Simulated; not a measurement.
# Collinear magnetic orders of NaFeO2

A self-consistent run ends on one state, which hangs on the start. Several orders of NaFeO2 are therefore started and their energies compared.

Method: PBEsol with U = 4.5 eV on Fe d; plane-wave spin-polarised DFT, collinear, default PAW files, self-consistent single point.

Report form: the programs' logs are mostly left out.

The database entry behind the starting cell differs from later determinations by our own check (an axis about 1.0 % short against later determinations), so it need not match the best structure at ambient conditions.

In doubt: couplings from runs with rigid moments are approximate, which bears on exchange couplings and what follows from them.

### Step 1. The structure

The structure is trigonal, space group R-3m (No. 166). Conventional cell: a = 3.019 Å, b = 3.019 Å, c = 15.934 Å, α = 90.00°, β = 90.00°, γ = 120.00°. Na has 6 O at 2.49 Å nearest. Fe has 6 O at 1.95 Å nearest. Nearest to O lie 3 Fe at 1.95 Å and 3 Na at 2.49 Å. Farther neighbours and most contacts between anions are not listed.

### Step 2. Run 1 (ferro +)

The density is converged from the given moments; the state reached depends on that start.

All moments start parallel, the simplest order.

File input.yaml:

```yaml
crystal:
  lattice:
    - [1.5093688722, 0.8714345246, 5.311356463]
    - [-1.5093688722, 0.8714345246, 5.311356463]
    - [0.0, -1.7428690493, 5.311356463]
  atoms:
    - { symbol: Na, position: [0.0, 0.0, 0.0] }
    - { symbol: Fe, position: [0.5, 0.5, 0.5], spin: 4.0 }
    - { symbol: O, position: [0.778, 0.778, 0.778] }
    - { symbol: O, position: [0.222, 0.222, 0.222] }
magnetization:
  spin_polarized: true
kpoints:
  mp_grid: { grid: [10, 10, 10] }
hamiltonian:
  xc: pbesol
  hubbard: { sites: [{ species: Fe, l: d, u_eff: 4.5 }] }
scf:
  occupations: { method: fermi_dirac, width: 0.05 }
checkpoint:
  write: ground.run
  compress: false
  write_wavefunctions: false
  write_every: 100000
```

The run is started by

```sh
$ dft run input.yaml --threads 4 --pin off --max-ram 8192MiB --backend cpu --events-out ev --progress --plain --runs-dir out
```

Run time: 6.4 s. Hardware: 4 threads of Arm Neoverse V1, shared host; peak memory 0.51 GiB.

Site moment by atom:

```
atom  site moment (μB)
 Na1              0.01
 Fe2              3.89
  O3              0.30
  O4              0.30
```

The run ends ferromagnetic, with moments up to 3.89 μB.

### Step 3. Run 2 (antiferro q=(0,1/2,1/2) +−)

Wavevectors q are in fractions of the reciprocal vectors of the first cell as typed.

Now an order with opposed moments, at the same cutoff and smearing.

To compare like with like, the orbital state of the lowest run so far is carried over.

This order needs a doubled cell of 8 atoms.

File input.yaml:

```yaml
crystal:
  lattice:
    - [1.5093688722, 0.8714345246, 5.311356463]
    - [-3.0187377444, 1.7428690492, 10.622712926]
    - [-1.5093688722, -0.8714345247, 10.622712926]
  atoms:
    - { symbol: Na, position: [0.0, 0.0, 0.0] }
    - { symbol: Na, position: [0.0, 0.5, 0.0] }
    - { symbol: Fe, position: [0.5, 0.0, 0.5], spin: 4.0 }
    - { symbol: Fe, position: [0.5, 0.5, 0.5], spin: -4.0 }
    - { symbol: O, position: [0.778, 0.0, 0.778] }
    - { symbol: O, position: [0.778, 0.5, 0.778] }
    - { symbol: O, position: [0.222, 0.0, 0.222] }
    - { symbol: O, position: [0.222, 0.5, 0.222] }
magnetization:
  spin_polarized: true
kpoints:
  mp_grid: { grid: [10, 5, 10] }
hamiltonian:
  xc: pbesol
  hubbard:
    occupation_matrices:
      a1_more:
        matrix:
          - [0.9962, 0.0, 0.0, 0.0, 0.0]
          - [0.0, 0.9961, 0.0, 0.0, 0.0022]
          - [0.0, 0.0, 0.9961, 0.0022, 0.0]
          - [0.0, 0.0, 0.0022, 0.9956, 0.0]
          - [0.0, 0.0022, 0.0, 0.0, 0.9956]
      a1_less:
        matrix:
          - [0.0867, 0.0, 0.0, 0.0, 0.0]
          - [0.0, 0.1997, 0.0, 0.0, -0.1023]
          - [0.0, 0.0, 0.1997, -0.1023, 0.0]
          - [0.0, 0.0, -0.1023, 0.1752, 0.0]
          - [0.0, -0.1023, 0.0, 0.0, 0.1752]
    sites:
      - { site: 2, l: d, u_eff: 4.5, starting_ns: [{ spin: up, occupation_matrix: a1_more }, { spin: down, occupation_matrix: a1_less }] }
      - { site: 3, l: d, u_eff: 4.5, starting_ns: [{ spin: up, occupation_matrix: a1_less }, { spin: down, occupation_matrix: a1_more }] }
scf:
  occupations: { method: fermi_dirac, width: 0.05 }
  lower_state_search: "off"
checkpoint:
  write: ground.run
  compress: false
  write_wavefunctions: false
  write_every: 100000
```

Wall time 16 s (4 threads); peak memory 1.2 GiB; 62 s of CPU time.

Site moment by atom:

```
atom  site moment (μB)
 Na1              0.01
 Na2             -0.01
 Fe3              3.83
 Fe4             -3.83
  O5             -0.08
  O6              0.08
  O7             -0.08
  O8              0.08
```

The run ends antiferromagnetic, with moments up to 3.83 μB, 25.4 meV an atom below the first run in free energy.

### Step 4. Order 3, typed as antiferro q=(0,0,1/2) +−

A self-consistent run from these starting moments shows which magnetic state they lead to.

The shells start from the occupation matrices of the lowest run so far, in the hope that the orders share one orbital state.

This order needs a doubled cell of 8 atoms.

This run holds the same structure in another cell (b 11.180 → 5.590 Å, c 10.765 → 11.180 Å, α 15.7 → 31.3°, β 27.5 → 31.3°).

File input.yaml:

```yaml
crystal:
  lattice:
    - [1.5093688722, 0.8714345246, 5.311356463]
    - [-1.5093688722, 0.8714345246, 5.311356463]
    - [0.0, -3.4857380986, 10.622712926]
  atoms:
    - { symbol: Na, position: [0.0, 0.0, 0.0] }
    - { symbol: Na, position: [0.0, 0.0, 0.5] }
    - { symbol: Fe, position: [0.5, 0.5, 0.25], spin: 4.0 }
    - { symbol: Fe, position: [0.5, 0.5, 0.75], spin: -4.0 }
    - { symbol: O, position: [0.778, 0.778, 0.389] }
    - { symbol: O, position: [0.778, 0.778, 0.889] }
    - { symbol: O, position: [0.222, 0.222, 0.111] }
    - { symbol: O, position: [0.222, 0.222, 0.611] }
magnetization:
  spin_polarized: true
kpoints:
  mp_grid: { grid: [10, 10, 5] }
hamiltonian:
  xc: pbesol
  hubbard:
    occupation_matrices:
      a1_more:
        matrix:
          - [0.9954, 0.0001, 0.0, 0.0001, 0.0002]
          - [0.0001, 0.9929, 0.0011, -0.0006, 0.0042]
          - [0.0, 0.0011, 0.9916, 0.0049, -0.0006]
          - [0.0001, -0.0006, 0.0049, 0.9936, 0.0003]
          - [0.0002, 0.0042, -0.0006, 0.0003, 0.994]
      a1_less:
        matrix:
          - [0.1074, -0.005, -0.0029, -0.0044, -0.0076]
          - [-0.005, 0.2032, -0.0107, -0.0032, -0.095]
          - [-0.0029, -0.0107, 0.2155, -0.0913, -0.0032]
          - [-0.0044, -0.0032, -0.0913, 0.181, -0.0058]
          - [-0.0076, -0.095, -0.0032, -0.0058, 0.1744]
    sites:
      - { site: 2, l: d, u_eff: 4.5, starting_ns: [{ spin: up, occupation_matrix: a1_more }, { spin: down, occupation_matrix: a1_less }] }
      - { site: 3, l: d, u_eff: 4.5, starting_ns: [{ spin: up, occupation_matrix: a1_less }, { spin: down, occupation_matrix: a1_more }] }
scf:
  occupations: { method: fermi_dirac, width: 0.05 }
  lower_state_search: "off"
checkpoint:
  write: ground.run
  compress: false
  write_wavefunctions: false
  write_every: 100000
```

The job ended after 20 s (4 threads; peak memory 1.6 GiB; 78 s of CPU time).

Site moment by atom:

```
atom  site moment (μB)
 Na1              0.00
 Na2              0.00
 Fe3              3.83
 Fe4             -3.83
  O5              0.08
  O6             -0.08
  O7              0.08
  O8             -0.08
```

The run ends antiferromagnetic, with moments up to 3.83 μB, 25.6 meV an atom below the first run in free energy.

### Step 5. Run 4 (antiferro q=(1/2,1/2,1/2) +−)

To compare like with like, the orbital state of the lowest run so far is carried over.

The cell is doubled to 8 atoms to hold this order.

This run holds the same structure in another cell (a 5.590 → 11.180 Å, b 5.590 → 10.765 Å, c 11.180 → 10.765 Å, α 31.3 → 16.1°, β 31.3 → 15.7°, γ 31.3 → 15.7°).

File input.yaml:

```yaml
crystal:
  lattice:
    - [3.0187377444, 1.7428690492, 10.622712926]
    - [0.0, 1.7428690492, 10.622712926]
    - [1.5093688722, -0.8714345247, 10.622712926]
  atoms:
    - { symbol: Na, position: [0.0, 0.0, 0.0] }
    - { symbol: Na, position: [0.5, 0.0, 0.0] }
    - { symbol: Fe, position: [0.75, 0.5, 0.5], spin: 4.0 }
    - { symbol: Fe, position: [0.25, 0.5, 0.5], spin: -4.0 }
    - { symbol: O, position: [0.611, 0.778, 0.778] }
    - { symbol: O, position: [0.111, 0.778, 0.778] }
    - { symbol: O, position: [0.889, 0.222, 0.222] }
    - { symbol: O, position: [0.389, 0.222, 0.222] }
magnetization:
  spin_polarized: true
kpoints:
  mp_grid: { grid: [5, 10, 10] }
hamiltonian:
  xc: pbesol
  hubbard:
    occupation_matrices:
      a1_more:
        matrix:
          - [0.9954, 0.0, -0.0001, -0.0002, 0.0]
          - [0.0, 0.9909, 0.0, 0.0, 0.0052]
          - [-0.0001, 0.0, 0.9935, 0.0039, 0.0]
          - [-0.0002, 0.0, 0.0039, 0.9942, 0.0]
          - [0.0, 0.0052, 0.0, 0.0, 0.9934]
      a1_less:
        matrix:
          - [0.1074, 0.0, 0.0056, 0.0086, 0.0]
          - [0.0, 0.2216, 0.0, 0.0, -0.0895]
          - [0.0056, 0.0, 0.197, -0.0969, 0.0]
          - [0.0086, 0.0, -0.0969, 0.1712, 0.0]
          - [0.0, -0.0895, 0.0, 0.0, 0.1845]
    sites:
      - { site: 2, l: d, u_eff: 4.5, starting_ns: [{ spin: up, occupation_matrix: a1_more }, { spin: down, occupation_matrix: a1_less }] }
      - { site: 3, l: d, u_eff: 4.5, starting_ns: [{ spin: up, occupation_matrix: a1_less }, { spin: down, occupation_matrix: a1_more }] }
scf:
  occupations: { method: fermi_dirac, width: 0.05 }
  lower_state_search: "off"
checkpoint:
  write: ground.run
  compress: false
  write_wavefunctions: false
  write_every: 100000
```

It took 13 s on 4 threads; peak memory 1.1 GiB.

The run ends antiferromagnetic, with moments up to 3.89 μB, 0.394 meV an atom below the first run in free energy.

### Step 6. Order 5, typed as antiferro q=(0,1/2,1/2) +−

An open shell under U can end in several orbital states, so this order is run again from the occupation matrices of the lowest run so far.

input.yaml, the sections that differ from step 5:

```yaml
crystal:
  lattice:
    - [1.5093688722, 0.8714345246, 5.311356463]
    - [-3.0187377444, 1.7428690492, 10.622712926]
    - [-1.5093688722, -0.8714345247, 10.622712926]
  atoms:
    - { symbol: Na, position: [0.0, 0.0, 0.0] }
    - { symbol: Na, position: [0.0, 0.5, 0.0] }
    - { symbol: Fe, position: [0.5, 0.0, 0.5], spin: 4.0 }
    - { symbol: Fe, position: [0.5, 0.5, 0.5], spin: -4.0 }
    - { symbol: O, position: [0.778, 0.0, 0.778] }
    - { symbol: O, position: [0.778, 0.5, 0.778] }
    - { symbol: O, position: [0.222, 0.0, 0.222] }
    - { symbol: O, position: [0.222, 0.5, 0.222] }
kpoints:
  mp_grid: { grid: [10, 5, 10] }
# magnetization, hamiltonian, scf, checkpoint: as in step 5
```

Run time: 21 s. Hardware: 4 threads; peak memory 1.6 GiB.

The run ends antiferromagnetic, with moments up to 3.83 μB, 25.4 meV an atom below the first run in free energy.

It ends on the same state as the earlier run of this order.

### Step 7. Order 6, typed as ferro +

An open shell under U can end in several orbital states, so this order is run again from the occupation matrices of the lowest run so far.

File input.yaml:

```yaml
crystal:
  lattice:
    - [1.5093688722, 0.8714345246, 5.311356463]
    - [-1.5093688722, 0.8714345246, 5.311356463]
    - [0.0, -1.7428690493, 5.311356463]
  atoms:
    - { symbol: Na, position: [0.0, 0.0, 0.0] }
    - { symbol: Fe, position: [0.5, 0.5, 0.5], spin: 4.0 }
    - { symbol: O, position: [0.778, 0.778, 0.778] }
    - { symbol: O, position: [0.222, 0.222, 0.222] }
magnetization:
  spin_polarized: true
kpoints:
  mp_grid: { grid: [10, 10, 10] }
hamiltonian:
  xc: pbesol
  hubbard:
    occupation_matrices:
      a1_more:
        matrix:
          - [0.9954, 0.0, -0.0001, -0.0002, 0.0]
          - [0.0, 0.9909, 0.0, 0.0, 0.0052]
          - [-0.0001, 0.0, 0.9935, 0.0039, 0.0]
          - [-0.0002, 0.0, 0.0039, 0.9942, 0.0]
          - [0.0, 0.0052, 0.0, 0.0, 0.9934]
      a1_less:
        matrix:
          - [0.1074, 0.0, 0.0056, 0.0086, 0.0]
          - [0.0, 0.2216, 0.0, 0.0, -0.0895]
          - [0.0056, 0.0, 0.197, -0.0969, 0.0]
          - [0.0086, 0.0, -0.0969, 0.1712, 0.0]
          - [0.0, -0.0895, 0.0, 0.0, 0.1845]
    sites:
      - { site: 1, l: d, u_eff: 4.5, starting_ns: [{ spin: up, occupation_matrix: a1_more }, { spin: down, occupation_matrix: a1_less }] }
scf:
  occupations: { method: fermi_dirac, width: 0.05 }
  lower_state_search: "off"
checkpoint:
  write: ground.run
  compress: false
  write_wavefunctions: false
  write_every: 100000
```

It took 11 s on 4 threads; peak memory 0.74 GiB.

The run ends ferromagnetic, with moments up to 3.89 μB.

It ends on the same state as the earlier run of this order.

### Step 8. Ranking

Lowest of the starts tried; no proof of the ground state. Ranking, by row:

```
                 typed order        final state  order kept  energy over the lowest (meV an atom)  energy (meV a magnetic atom)  largest moment (μB)  net moment (μB a cell)  atoms
    antiferro q=(0,0,1/2) +-  antiferromagnetic         yes                                     0                             0                3.826                       0      8
  antiferro q=(0,1/2,1/2) +-  antiferromagnetic         yes                                 0.193                         0.772                3.826                       0      8
antiferro q=(1/2,1/2,1/2) +-  antiferromagnetic         yes                                 25.23                         100.9                3.886                       0      8
                     ferro +      ferromagnetic         yes                                 25.62                         102.5                3.887                       5      4
```

### Step 9. Against a Heisenberg model

Couplings from a run on the lowest state (rigid moments), the nearest shells, then any above a tenth of the largest J:

```
 pair  distance (Å)  mean J (meV)  range within the shell (meV)
Fe–Fe          3.02         -17.9                          0.35
Fe–Fe          5.23        -0.703                          0.15
Fe–Fe          5.59       -0.0177                             0
Fe–Fe          6.04         -1.04                         0.067
Fe–Fe          6.35        -0.115                             0
Fe–Fe          7.03       -0.0397                             0
Fe–Fe          7.99        1.8e-4                         0.036
Fe–Fe          8.23      -0.00827                             0
```

With E = −Σ J e·e over ordered pairs, summed pair by pair out to 11.58 Å, the orders cost (meV a magnetic atom):

```
                 typed order  self-consistent  from the couplings
    antiferro q=(0,0,1/2) +-              0.0                 0.0
  antiferro q=(0,1/2,1/2) +-              0.8                 2.9
antiferro q=(1/2,1/2,1/2) +-            100.9               149.4
                     ferro +            102.5               152.2
```

### Step 10. Outcome

| Quantity | Value |
| --- | --- |
| lowest state found | antiferromagnetic (typed antiferro q=(0,0,1/2) +−) |
| largest site moment in that state | 3.83 μB |
| net moment a cell in that state | 0 μB |
| next state | antiferromagnetic, 0.772 meV a magnetic atom higher |

In words: Of the runs that finished, the antiferromagnetic state from the start «antiferro q=(0,0,1/2) +−» lies lowest, with moments up to 3.83 μB, 0.77 meV a magnetic atom below the next, another antiferromagnetic state. The two lowest states lie so close that the mesh, the functional or spin–orbit coupling could swap them. The moments on Fe change by no more than 2 % between the orders, so they keep their size. A coupling run on the lowest state with moments reads a negative rotation (-39 meV a cell at q = (0.14, -0.14, 0.00) of its cell, a point of a coarse mesh), so another order, collinear or not, may lie lower; for orders in the ranking the self-consistent energies outweigh this reading. The couplings rank the orders as the self-consistent runs do; the largest miss is 49.7 meV, on an order at 102 meV.

What this leaves open: Only 4 distinct collinear end states were compared; further patterns, canted and longer-period orders are not in the ranking. The cell is a database entry; whether it is the phase that this substance takes at low temperature was not checked, so the results belong to this structure alone. The program's own search for lower states was off in the run that this rests on.

[Logs and program files are shortened in this print: banners, set-up blocks, solver, clock and traceback lines can be left out without a mark of their own.]

[Logs are printed without paths, hosts, clocks, repeated set-up lines and the standing remarks that a program may print on its own settings, such as how far it seeks lower states.]

[Hosts, paths, dates, database ids (printed as entryN), source tags and the programs' standing remarks are cut or masked in the printed files.]

[Where a cell is said to come from a database of computed structures, the database is the Materials Project.]
